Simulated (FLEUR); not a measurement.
# Collinear magnetic orders of FeAs (Westerveldite) with FLEUR, part 2 of 3

Aim: find out whether FeAs (Westerveldite) carries moments, and which collinear order costs least.

FLEUR MaX-R8.1; PBE; all-electron FLAPW, Dirac cores, scalar-relativistic bands.

So far. Step 2 (Start 1: ferro ++++): After 43 cycles the largest moment stands at 0.885 μB.

The database entry behind the starting cell differs from later determinations by our own check (old inner coordinates), so it need not match the best structure at ambient conditions.

**3. Run 2 (antiferro ++--)**

Another pattern of signs weighs the neighbour shells otherwise.

inp.xml reads:

```
<?xml version="1.0" encoding="UTF-8" standalone="no"?>
<fleurInput fleurInputVersion="0.39">
   <comment>
      FeAs
   </comment>
   <calculationSetup>
      <cutoffs Kmax="3.8" Gmax="11.4" GmaxXC="11.4" numbands="0"/>
      <scfLoop itmax="90" minDistance="0.00002" maxIterBroyd="15" imix="Anderson" alpha="0.05" precondParam="0.0" spinf="2.0" sdNocoIR="T"/>
      <coreElectrons ctail="T" frcor="F" kcrel="0" coretail_lmax="0"/>
      <xcFunctional name="pbe" relativisticCorrections="F"/>
      <magnetism jspins="2"/>
      <soc l_soc="F" theta="0.0" phi="0.0" spav="F"/>
      <expertModes spex="0" secvar="F"/>
      <geometryOptimization l_f="F" forcealpha="1.0" forcemix="BFGS" epsdisp="0.00001" epsforce="0.00001"/>
      <ldaU l_linMix="F" mixParam="0.05" spinf="1.0"/>
   </calculationSetup>
   <cell>
      <bzIntegration valenceElectrons="124.0" mode="hist" fermiSmearingEnergy="0.00183747">
         <kPointListSelection listName="default-1"/>
         <xi:include xmlns:xi="http://www.w3.org/2001/XInclude" href="kpts.xml"> </xi:include>
      </bzIntegration>
      <xi:include xmlns:xi="http://www.w3.org/2001/XInclude" href="sym.xml"> </xi:include>
      <bulkLattice scale="1.0">
         <bravaisMatrix>
            <row-1>   10.2782203916993993     0.0000000000000000     0.0000000000000000</row-1>
            <row-2>    0.0000000000000000     6.3740462182758000     0.0000000000000000</row-2>
            <row-3>    0.0000000000000000     0.0000000000000000    11.3912690790887989</row-3>
         </bravaisMatrix>
      </bulkLattice>
   </cell>
   <atomSpecies>
      <species name="Iron (Fe) 2.801" element="Fe" atomicNumber="26">
         <mtSphere radius="2.16" gridPoints="715" logIncrement="0.017"/>
         <atomicCutoffs lmax="8" lnonsphr="6"/>
         <electronConfig flipSpins="F">
            <coreConfig>(1s1/2) (2s1/2) (2p1/2) (2p3/2)</coreConfig>
            <valenceConfig>(3s1/2) (3p1/2) (3p3/2) (4s1/2) (3d3/2) (3d5/2)</valenceConfig>
            <stateOccupation state="(3d3/2)" spinUp="1.4005" spinDown="0.9995"/>
            <stateOccupation state="(3d5/2)" spinUp="3.0" spinDown="0.6"/>
         </electronConfig>
         <energyParameters s="4" p="4" d="3" f="4"/>
         <lo type="SCLO" l="0" n="3" eDeriv="0"/>
         <lo type="SCLO" l="1" n="3" eDeriv="0"/>
      </species>
      <species name="Iron (Fe) -2.801" element="Fe" atomicNumber="26">
         <mtSphere radius="2.16" gridPoints="715" logIncrement="0.017"/>
         <atomicCutoffs lmax="8" lnonsphr="6"/>
         <electronConfig flipSpins="F">
            <coreConfig>(1s1/2) (2s1/2) (2p1/2) (2p3/2)</coreConfig>
            <valenceConfig>(3s1/2) (3p1/2) (3p3/2) (4s1/2) (3d3/2) (3d5/2)</valenceConfig>
            <stateOccupation state="(3d3/2)" spinUp="0.9995" spinDown="1.4005"/>
            <stateOccupation state="(3d5/2)" spinUp="0.6" spinDown="3.0"/>
         </electronConfig>
         <energyParameters s="4" p="4" d="3" f="4"/>
         <lo type="SCLO" l="0" n="3" eDeriv="0"/>
         <lo type="SCLO" l="1" n="3" eDeriv="0"/>
      </species>
      <species name="Arsenic (As)" element="As" atomicNumber="33">
         <mtSphere radius="2.16" gridPoints="715" logIncrement="0.017"/>
         <atomicCutoffs lmax="8" lnonsphr="6"/>
         <electronConfig flipSpins="F">
            <coreConfig>(1s1/2) (2s1/2) (2p1/2) (2p3/2) (3s1/2) (3p1/2) (3p3/2)</coreConfig>
            <valenceConfig>(4s1/2) (3d3/2) (3d5/2) (4p1/2) (4p3/2)</valenceConfig>
            <stateOccupation state="(4p1/2)" spinUp="0.500000" spinDown="0.500000"/>
            <stateOccupation state="(4p3/2)" spinUp="1.000000" spinDown="1.000000"/>
         </electronConfig>
         <energyParameters s="4" p="4" d="3" f="4"/>
      </species>
   </atomSpecies>
   <atomGroups>
      <atomGroup species="Iron (Fe) 2.801">
         <relPos label="                   1">-.0100000000 -1.000/4.000 .1900000000</relPos>
         <relPos label="                   2">.0100000000 1.000/4.000 -.1900000000</relPos>
         <force calculate="T" relaxXYZ="TTT"/>
      </atomGroup>
      <atomGroup species="Iron (Fe) -2.801">
         <relPos label="                   3">-.4900000000 1.000/4.000 -.3100000000</relPos>
         <relPos label="                   4">.4900000000 -1.000/4.000 .3100000000</relPos>
         <force calculate="T" relaxXYZ="TTT"/>
      </atomGroup>
      <atomGroup species="Arsenic (As)">
         <relPos label="                   5">-1.000/5.000 -1.000/4.000 -.4200000000</relPos>
         <relPos label="                   6">1.000/5.000 1.000/4.000 .4200000000</relPos>
         <force calculate="T" relaxXYZ="TTT"/>
      </atomGroup>
      <atomGroup species="Arsenic (As)">
         <relPos label="                   7">-3.000/10.000 1.000/4.000 2.000/25.000</relPos>
         <relPos label="                   8">3.000/10.000 -1.000/4.000 -2.000/25.000</relPos>
         <force calculate="T" relaxXYZ="TTT"/>
      </atomGroup>
   </atomGroups>
   <output dos="F" band="F" slice="F">
      <bandDOS minEnergy="-.5*Htr" maxEnergy="0.5*Htr" sigma="0.015" storeEVData="T"/>
      <plotting iplot="0" polar="F">
         <plot TwoD="T" vec1="  1.0  0.0  0.0" vec2="  0.0  1.0  0.0" vec3="  0.0  0.0  1.0" zero="  0.0  0.0  0.0" file="plot"/>
      </plotting>
      <moessbauerParams electricFieldGradient="F" isomerShift="F" coreHyperfine="F" valenceHyperfine="F"/>
   </output>
</fleurInput>
```

crystal.txt reads:

```
FeAs
&input film=F cartesian=F /
5.43900000000  0.00000000000  0.00000000000
0.00000000000  3.37300000000  0.00000000000
0.00000000000  0.00000000000  6.02800000000
1.8897261246
1.0 1.0 1.0

8
26 0.99000000000  0.75000000000  0.19000000000 : 2.801
26 0.01000000000  0.25000000000  0.81000000000 : 2.801
26 0.51000000000  0.25000000000  0.69000000000 : -2.801
26 0.49000000000  0.75000000000  0.31000000000 : -2.801
33 0.80000000000  0.75000000000  0.58000000000
33 0.20000000000  0.25000000000  0.42000000000
33 0.70000000000  0.25000000000  0.08000000000
33 0.30000000000  0.75000000000  0.92000000000

&kpt div1=8 div2=12 div3=6 gamma=T /
```

Started as:

```console
$ OMP_NUM_THREADS=1 inpgen -f crystal.txt > inpgen.log  # inp.xml is then edited as shown
$ OMP_NUM_THREADS=1 mpirun -n 4 fleur_MPI > fleur.log
```

The log of the run:

```text
[banner, memory and clock lines left out]
Welcome to FLEUR        (www.flapw.de)
      MaX-Release 8.1          (www.max-centre.eu)

 ========== k-point set info ==========
 Selected k-point list: default-1
 k-point list type: mesh
 0 x 0 x 0
 Number of k points: 184

 ------------Calculation Setup---------------------------
 Number of PE/node        :            4
 Number of OMP-threads    :            1
 k-points in parallel     :            4
 pe's per k-point         :            1
 No of k-point loops      :           46
 Eigenvalue solver        :       lapack
 Number of basis functions:          760
 Approximate size of matrices (H+S) per k-point:         0.009 GB
 Iteration:     1   Distance:      19.24974072 me/bohr^3
 Iteration:     2   Distance:      16.91233122 me/bohr^3
 Iteration:     3   Distance:      12.32996294 me/bohr^3
 Iteration:     4   Distance:       5.99900911 me/bohr^3
 Iteration:     5   Distance:       5.65360473 me/bohr^3
 Iteration:     6   Distance:       4.18496903 me/bohr^3
 Iteration:     7   Distance:       3.96020548 me/bohr^3
 Iteration:     8   Distance:       3.26109670 me/bohr^3
 Iteration:     9   Distance:       2.70511396 me/bohr^3
 Iteration:    10   Distance:       1.18599386 me/bohr^3
[... 21 iterations left out ...]
 Iteration:    32   Distance:       0.00114795 me/bohr^3
 Iteration:    33   Distance:       0.00085857 me/bohr^3
 Iteration:    34   Distance:       0.00076334 me/bohr^3
 Iteration:    35   Distance:       0.00059761 me/bohr^3
 Iteration:    36   Distance:       0.00035444 me/bohr^3
 Iteration:    37   Distance:       0.00020391 me/bohr^3
 Iteration:    38   Distance:       0.00006037 me/bohr^3
 Iteration:    39   Distance:       0.00005711 me/bohr^3
 Iteration:    40   Distance:       0.00002357 me/bohr^3
 Iteration:    41   Distance:       0.00000701 me/bohr^3

 ********************************************************************
 Run finished successfully
 Stop message:
   all done
 ********************************************************************

--- out.xml (last complete iteration) ---
<iteration numberForCurrentRun="   41" overallNumber="   41">
         [... left out ...]
         <bandgap value="0.0000088617" units="eV"/>
         <sumValenceSingleParticleEnergies value="-84.5263460085" units="Htr"/>
         <FermiEnergy value="0.3978763524" units="Htr"/>
         <valenceDensity>
            <mtCharges spin="1">
               <mtCharge atomType="1" total="7.8945816" s="1.1254336" p="3.1320829" d="3.6276035" f="0.0079982"/>
               <mtCharge atomType="2" total="6.7508723" s="1.1170586" p="3.1250704" d="2.4991912" f="0.0080157"/>
               <mtCharge atomType="3" total="6.4376459" s="0.6196917" p="0.8010783" d="5.0057572" f="0.0090843"/>
               <mtCharge atomType="4" total="6.4333374" s="0.6161888" p="0.7991409" d="5.0063182" f="0.0094629"/>
            </mtCharges>
            <mtCharges spin="2">
               <mtCharge atomType="1" total="6.7508918" s="1.1170598" p="3.1250711" d="2.4992094" f="0.0080154"/>
               <mtCharge atomType="2" total="7.8945957" s="1.1254338" p="3.1320828" d="3.6276172" f="0.0079982"/>
               <mtCharge atomType="3" total="6.4333362" s="0.6161894" p="0.7991392" d="5.0063181" f="0.0094629"/>
               <mtCharge atomType="4" total="6.4376406" s="0.6196909" p="0.8010736" d="5.0057573" f="0.0090844"/>
            </mtCharges>
            <spinDependentCharge spin="1" total="61.9999699" interstitial="6.9670955" mtSpheres="55.0328744"/>
            <spinDependentCharge spin="2" total="62.0000301" interstitial="6.9671017" mtSpheres="55.0329284"/>
            <totalCharge value="124.0000000000"/>
         </valenceDensity>
         [... left out ...]
         <magneticMomentsInMTSpheres units="muBohr">
            <globalMagMoment atomType="1" vec="0.00000   0.00000   1.14369"/>
            <localMagMoment atomType="1" vec="0.00000   0.00000   1.14369"/>
            <globalMagMoment atomType="2" vec="0.00000   0.00000  -1.14372"/>
            <localMagMoment atomType="2" vec="0.00000   0.00000  -1.14372"/>
            <globalMagMoment atomType="3" vec="0.00000   0.00000   0.00431"/>
            <localMagMoment atomType="3" vec="0.00000   0.00000   0.00431"/>
            <globalMagMoment atomType="4" vec="0.00000   0.00000  -0.00430"/>
            <localMagMoment atomType="4" vec="0.00000   0.00000  -0.00430"/>
         </magneticMomentsInMTSpheres>
         [... left out ...]
         <totalEnergy value="   -14135.5419083008" units="Htr">
            <sumOfEigenvalues value="    -8137.2545512710">
               <coreElectrons value="-8052.7282052625"/>
               <valenceElectrons value="-84.5263460085"/>
            </sumOfEigenvalues>
            <densityCoulombPotentialIntegral value="-21818.6682806366"/>
            <densityEffectivePotentialIntegral value="-22545.9293799237"/>
            <chargeDenXCDenIntegral value="-559.4750044751"/>
            <FockExchangeEnergyValence value="0.0000000000"/>
            <FockExchangeEnergyCore value="0.0000000000"/>
         [... left out ...]
            <tkbTimesEntropy value="0.0013918898"/>
            <freeEnergy value="-14135.5433001906"/>
            <extrapolationTo0K value="-14135.5426042457"/>
         </totalEnergy>
         <densityConvergence units="me/bohr^3">
            <chargeDensity spin="1" distance="0.0000048672"/>
            <chargeDensity spin="2" distance="0.0000050321"/>
            <overallChargeDensity distance="0.0000070093"/>
            <spinDensity distance="0.0000069924"/>
         </densityConvergence>
      </iteration>
```

Run time: 16 min. Hardware: 4 MPI ranks of Arm Neoverse V2, shared host; peak memory 0.66 GiB.

Spin moment in the muffin-tin sphere by atom:

| atom | spin moment in the muffin-tin sphere (μB) |
| --- | --- |
| Fe1 | 1.14 |
| Fe2 | 1.14 |
| Fe3 | -1.14 |
| Fe4 | -1.14 |
| As5 | 0.00 |
| As6 | 0.00 |
| As7 | 0.00 |
| As8 | 0.00 |

Numbers from this step:

* free energy: -384647.7285 eV
* program's band gap on this mesh (in a metal only a level spacing): 8.86e-6 eV
* magnetization: 0 μB
* final state: antiferromagnetic

It lies 21.9 meV a seeded atom under the first start, and its largest moment is 1.14 μB against 0.885 μB.

**4. The states side by side**

Free energies are divided by the number of seeded atoms.

Orders:

| start | final state | typed order kept | energy over the lowest (meV a seeded atom) | largest sphere moment (μB) | net moment (μB a primitive cell) | mesh matched | CPU time (s) |
| --- | --- | --- | --- | --- | --- | --- | --- |
| ferro ++++ | ferromagnetic | yes | 21.92 | 0.8854 | 3.273 | yes | 2926 |
| antiferro ++-- | antiferromagnetic | yes | 0 | 1.144 | 6.02e-5 | yes | 3858 |

(Part 2 of 3 ends here.)

[Logs and program files are shortened in this print: banners, set-up blocks, solver, clock and traceback lines can be left out without a mark of their own.]

[Logs are printed without paths, hosts, clocks, repeated set-up lines and the standing remarks that a program may print on its own settings, such as how far it seeks lower states.]

[Hosts, paths, dates, database ids (printed as entryN), source tags and the programs' standing remarks are cut or masked in the printed files.]

[Where a cell is said to come from a database of computed structures, the database is the Materials Project.]
